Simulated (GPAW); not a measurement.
Planning a run of GPAW 26.7.0 on KF (Carobbiite). The input:

```python
import json
import numpy as np
from gpaw.mpi import world
from gpaw import GPAW

calc = GPAW('gs.gpw').fixed_density(kpts={'size': (8, 8, 8), 'gamma': True},
    parallel={'domain': 1, 'band': 1},
    txt='nscf.txt')
calc.diagonalize_full_hamiltonian(nbands=103)
calc.write('full.gpw', mode='all')
res = {}
kpts = calc.get_ibz_k_points()
res['kpts'] = kpts
res['eigenvalues'] = [calc.get_eigenvalues(kpt=k) for k in range(len(kpts))]
res['n_electrons'] = calc.get_number_of_electrons()

if world.rank == 0:
    with open('result.json', 'w') as f:
        json.dump(res, f, default=lambda x: x.tolist())
```

```sh
mpirun -n 4 gpaw python run.py
```

The stored states that it reads are on a 8×8×8 mesh. The structure is cubic, space group Fm-3m (No. 225). Conventional cell: a = 5.344 Å, b = 5.344 Å, c = 5.344 Å, α = 90.00°, β = 90.00°, γ = 90.00°. Nearest to K lie 6 F at 2.67 Å. Nearest to F lie 6 K at 2.67 Å. Farther neighbours and most contacts between anions are not listed.

Q: How long will it take on 4 MPI ranks of Intel Xeon Platinum 8375C at 2.90GHz (Ice Lake), shared host, and how much memory?

It took 22 s; on shared hardware allow 11 s to 44 s. Peak host memory was 1.4 GiB.

[Paths, hosts, dates, memory and timing lines, banners, echoed tables and standing remarks are left out of the program output.]

[Logs are printed without paths, hosts, clocks, repeated set-up lines and the standing remarks that a program may print on its own settings, such as how far it seeks lower states.]

[Runs of the session that timed out or met a known fault of the program may be left out.]

[Hosts, paths, dates, database ids (printed as entryN), source tags and the programs' standing remarks are cut or masked in the printed files.]
